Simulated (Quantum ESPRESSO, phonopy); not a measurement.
# BeS (F-43m): phonons against volume, part 3 of 3

Which modes of BeS drive its thermal expansion?

Experimental results on record:
- heat capacity C_P per formula unit 34.2 J/mol/K and bulk modulus 105 GPa near room temperature (given in “High-Throughput Prediction of Finite-Temperature Properties using the Quasi-Harmonic Approximation”, 2016, arXiv:1603.06924)

Quantum ESPRESSO 7.5; DFT LDA, scalar-relativistic, plane waves, GBRV ultrasoft pseudopotentials.

So far. Step 28 (Phonons, V/V0 1.05): No mode is imaginary beyond numerical noise along the path. The highest zone-centre mode (no LO–TO term) moved by -6.8 % for a volume change of +5.0 %. Step 28 (Phonons, V/V0 1.05): The time given is that of the 2 pw.x runs on displaced cells behind this step.

The database entry behind the starting cell differs from later determinations by our own check (0.1 to 0.3 % short, probably kX units), so it need not match the best structure at ambient conditions.

### 29. Mode Grüneisen parameters (continued)

Grüneisen at points, by row:

```
point  branch  frequency (cm⁻¹)  mode Grüneisen parameter
    Γ       4             593.5                      1.42
    Γ       6             681.2                      0.97
    X       1               229                     -0.29
    X       3               377                      1.08
    X       4             541.7                      1.85
    X       6             674.9                      0.97
    U       1             212.2                      -0.3
    U       2             287.8                       0.1
    U       3             352.4                      1.11
    U       4             553.6                      1.76
    U       5             564.1                      1.56
    U       6             638.8                      1.17
    K       1             212.2                      -0.3
    K       2             287.8                       0.1
    K       3             352.4                      1.11
    K       4             553.6                      1.76
    K       5             564.1                      1.56
    K       6             638.8                      1.17
    L       1             161.7                     -0.33
    L       3               374                      0.95
    L       4             576.1                      1.59
    L       6             630.6                      1.11
    W       1             262.1                      0.08
    W       2             265.2                     -0.05
    W       3             346.1                      1.15
    W       4             547.3                      1.83
    W       5             590.5                      1.22
    W       6             616.8                      1.42
```

### 30. Free-energy fit

Numbers from this step:

| Item | Value |
| --- | --- |
| volume expansion coefficient at 300 K | 15.72 1e-6/K |
| isothermal bulk modulus at 300 K | 97.99 GPa |
| C_P at 300 K | 17.90 J/mol-atom/K |
| Grüneisen parameter at 300 K | 0.726 |

The energy (each curve on its own zero) by volume; values in meV/atom:

```
volume (Å³/atom)  static  F at 0 K  F at 300 K  F at 900 K
          13.388    4.22      7.61        8.15        12.4
          13.595    1.05      3.08        3.43        6.08
          13.802       0      0.68        0.82         1.8
          14.009    0.93      0.31        0.23       -0.47
          14.216     3.7       1.8        1.49       -0.94
          14.492    10.0      6.46        5.81        1.04
```

Phonopy-qha, vinet fit of F(V) at each temperature; no electronic free energy. Qha vinet, by row:

```
T (K)  fitted volume (Å³/atom)  alpha_V (1e-6/K)  B_T (GPa)  C_P (J/mol-atom/K)  Grueneisen
  100                    13.95              1.27      99.38               5.596      0.1881
  150                    13.95              4.68      99.19               9.645      0.4039
  200                    13.95               8.9      98.87               13.12      0.5638
  250                    13.96              12.7      98.46               15.85       0.664
  300                    13.97             15.72      97.99                17.9      0.7262
  350                    13.98             18.05      97.48               19.42      0.7666
  400                       14             19.85      96.94               20.56      0.7942
  450                    14.01             21.27      96.38               21.42       0.814
  500                    14.03              22.4      95.82               22.08      0.8288
  550                    14.04             23.34      95.24               22.61      0.8403
  600                    14.06             24.12      94.64               23.03      0.8495
  650                    14.08             24.79      94.05               23.38      0.8572
  700                    14.09             25.38      93.44               23.67      0.8638
  750                    14.11             25.91      92.82               23.91      0.8695
  800                    14.13              26.4       92.2               24.12      0.8746
  850                    14.15             26.84      91.57                24.3      0.8792
```

Table of volume expansion coefficient, phonopy-qha, Vinet by temperature:

```
temperature (K)  volume expansion coefficient, phonopy-qha, Vinet (1e-6/K)
             75                                                       0.36
            125                                                       2.77
            150                                                       4.68
            200                                                        8.9
            225                                                       10.9
            275                                                       14.3
            300                                                       15.7
            350                                                       18.1
            375                                                       19.0
            425                                                       20.6
            450                                                       21.3
            500                                                       22.4
            525                                                       22.9
            575                                                       23.7
            600                                                       24.1
            650                                                       24.8
            675                                                       25.1
            725                                                       25.7
            750                                                       25.9
            800                                                       26.4
            825                                                       26.6
            875                                                       27.1
```

The fit gives a volume expansion of 15.7 × 10⁻⁶/K at 300 K.

### 31. Results

| Quantity | Value |
| --- | --- |
| volume expansion coefficient at 300 K | 15.72 1e-6/K |
| isothermal bulk modulus at 300 K | 97.99 GPa |
| C_P at 300 K | 17.90 J/mol-atom/K |
| Grüneisen parameter at 300 K | 0.726 |
| mean mode Grüneisen parameter at 300 K | 0.705 |

Near room temperature BeS expands by 15.7 × 10⁻⁶/K in volume by LDA, with C_P = 17.9 J/(mol K) per mole of atoms and B_T = 98.0 GPa. The q-mesh is coarse, and the expansion can converge slowly with it. C_P at room temperature is 72 % of the classical 3R an atom, so the stiffest modes are still partly frozen out. A measured bulk modulus near room temperature is 105 GPa (arXiv:1603.06924); the calculated 98.0 GPa differs by -7 %. The table does not say whether its value is isothermal or adiabatic. A measured heat capacity per formula unit near room temperature is 34.2 J/mol/K (arXiv:1603.06924); the calculated 35.8 J/mol/K differs by +5 %. The heat-capacity-weighted Grüneisen parameter goes from -0.059 at 50 K to 0.84 at 800 K; 21 % of the modes stiffen on expansion. Weighting γ by the density of states and each mode's heat capacity at 300 K, the lowest third of the frequency range (cuts at 230 and 460 cm⁻¹) pulls the cell inward, while the rest pushes it outward. Among the labelled points γ is largest for branch 4 at X (542 cm⁻¹, 1.9) and most negative for branch 1 at L (162 cm⁻¹, -0.33). The supercell is small: only its own wavevectors are exact, and branches between them are interpolated and can be misplaced.

Wall times in the study that this comes from, which may hold more runs than are used here (LDA, BeS, cutoff 45 Ry), on shared hosts:

| program | run | atoms | k-mesh | supercell | hardware | runs | wall time |
| --- | --- | --- | --- | --- | --- | --- | --- |
| Quantum ESPRESSO's pw.x | SCF | 2 | 6×6×6 | – | 8 MPI ranks of Arm Neoverse V2 | 7 | 1.3 to 1.5 s each |
| Quantum ESPRESSO's pw.x | cell relaxation | 2 | 6×6×6 | – | 8 MPI ranks of Arm Neoverse V2 | 1 | 3.8 s |
| Quantum ESPRESSO's ph.x | phonons by linear response | 2 | 6×6×6 | – | 8 MPI ranks of Arm Neoverse V2 | 6 | 12 s each |
| Quantum ESPRESSO's pw.x | SCF | 16 in the unit cell | 3×3×3 | 2×2×2 | 4 MPI ranks of Arm Neoverse V2 | 7 | 48 to 67 s each |

Each time is that of one step. Some steps read the files of earlier runs, which need not all be listed here.

[Logs are printed without paths, hosts, clocks, repeated set-up lines and the standing remarks that a program may print on its own settings, such as how far it seeks lower states.]

[Hosts, paths, dates, database ids (printed as entryN), source tags and the programs' standing remarks are cut or masked in the printed files.]

[A step with changed settings may run another functional than the one named; its input shows which.]

[Of the runs on displaced cells, only some may be shown.]
